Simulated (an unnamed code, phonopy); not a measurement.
# ZrB2: B_T against temperature, fitted and tested on a withheld row

System: ZrB2, 1 Zr and 2 B in the cell, space group P6/mmm. Cell as run: a = 3.133, b = 3.133, c = 3.490 Å, angles 90.0, 90.0, 120.0°, 3 atoms. From the study “Grüneisen parameters and expansion of ZrB2 (P6/mmm)”.

Method: DFT LDA, scalar-relativistic, plane waves, PAW; PAW set soft_1 (unnamed code). Settings shared by all rows: cutoff 420 eV. The q-mesh is coarse, and the expansion can converge slowly with it.

Phonopy-qha, vinet fit of F(V) at each temperature; no electronic free energy.

Computed values, one withheld:

| temperature (K) | B_T (GPa) |
| --- | --- |
| 100 | 255.48 |
| 150 | 255.07 |
| 200 | 254.46 |
| 250 | 253.70 |
| 300 | ? |
| 350 | 251.88 |
| 400 | 250.89 |
| 450 | 249.86 |
| 500 | 248.81 |
| 550 | 247.74 |
| 600 | 246.65 |
| 650 | 245.56 |
| 700 | 244.45 |
| 750 | 243.34 |
| 800 | 242.21 |
| 850 | 241.09 |
| 900 | 239.95 |
| 950 | 238.82 |
| 1000 | 237.67 |
| 1050 | 236.53 |
| 1100 | 235.37 |
| 1150 | 234.22 |
| 1200 | 233.06 |
| 1250 | 231.90 |

Q: Choose a law, fit it, and give the withheld B_T (temperature = 300 K).

**Law.** Once most modes are excited, both the growth of the volume and the vibrations' own part of the curvature go almost in proportion to T, so B_T is close to a straight line. Only rows from 300 K up are used. In symbols, B_T = c0 + c1 τ, τ = T/100 K, with B_T in GPa.

**Fit.** Least squares on 19 rows: the means are 8 for τ and 242.105 for the value; the sums about the means are Sxx = 142.5 and Sxy = -318.01. So c1 = Sxy/Sxx = -2.2316 and c0 = 242.105 − c1 × 8 = 259.958.

| temperature (K) | τ | computed | fit | computed − fit |
| --- | --- | --- | --- | --- |
| 350 | 3.5 | 251.88 | 252.147 | -0.267 |
| 400 | 4 | 250.89 | 251.032 | -0.142 |
| 450 | 4.5 | 249.86 | 249.916 | -0.056 |
| 500 | 5 | 248.81 | 248.800 | 0.010 |
| 550 | 5.5 | 247.74 | 247.684 | 0.056 |
| 600 | 6 | 246.65 | 246.568 | 0.082 |
| 650 | 6.5 | 245.56 | 245.453 | 0.107 |
| 700 | 7 | 244.45 | 244.337 | 0.113 |
| 750 | 7.5 | 243.34 | 243.221 | 0.119 |
| 800 | 8 | 242.21 | 242.105 | 0.105 |
| 850 | 8.5 | 241.09 | 240.989 | 0.101 |
| 900 | 9 | 239.95 | 239.874 | 0.076 |
| 950 | 9.5 | 238.82 | 238.758 | 0.062 |
| 1000 | 10 | 237.67 | 237.642 | 0.028 |
| 1050 | 10.5 | 236.53 | 236.526 | 0.004 |
| 1100 | 11 | 235.37 | 235.410 | -0.040 |
| 1150 | 11.5 | 234.22 | 234.295 | -0.075 |
| 1200 | 12 | 233.06 | 233.179 | -0.119 |
| 1250 | 12.5 | 231.90 | 232.063 | -0.163 |

The modulus falls by 2.23 GPa for each 100 K, 0.88 % of its value at 300 K.

**Prediction.** At temperature = 300 K, τ = 3, so the law predicts 253.263 GPa. The computed value is 252.83 GPa, 0.433 below the prediction (0.2 % of it). The row lies beyond the fitted rows, so this is an extrapolation. The miss is 4 times the rms residual of the fit, 0.108.

So the prediction fails: the law follows the fitted rows but not this one.

Measured cost of this study's runs, whether or not they are used above (unnamed code, LDA, ZrB2, 3 atoms, cutoff 420 eV), all on 1 × NVIDIA GB200 (shared by up to 2 runs) with 18 threads of Arm Neoverse V2, shared host:

| run | k-mesh | q-mesh | runs | wall time |
| --- | --- | --- | --- | --- |
| SCF | 6×6×6 | – | 1 | 1.2 s |
| cell relaxation | 9×9×6 | – | 1 | 3.8 s |
| cell relaxation | 15×15×12 | – | 7 | 3.4 to 5.6 s each |
| DFPT phonons | 15×15×12 | 3×3×4 | 6 | 9.1 to 10 s each |

[Hosts, paths, dates, database ids (printed as entryN), source tags and the programs' standing remarks are cut or masked in the printed files.]

[A step with changed settings may run another functional than the one named; its input shows which.]

[Pressures of single members of a volume series are the stress at the run's cutoff; with an incomplete basis they can lie off −dE/dV of the same runs, and they are not shown converged.]
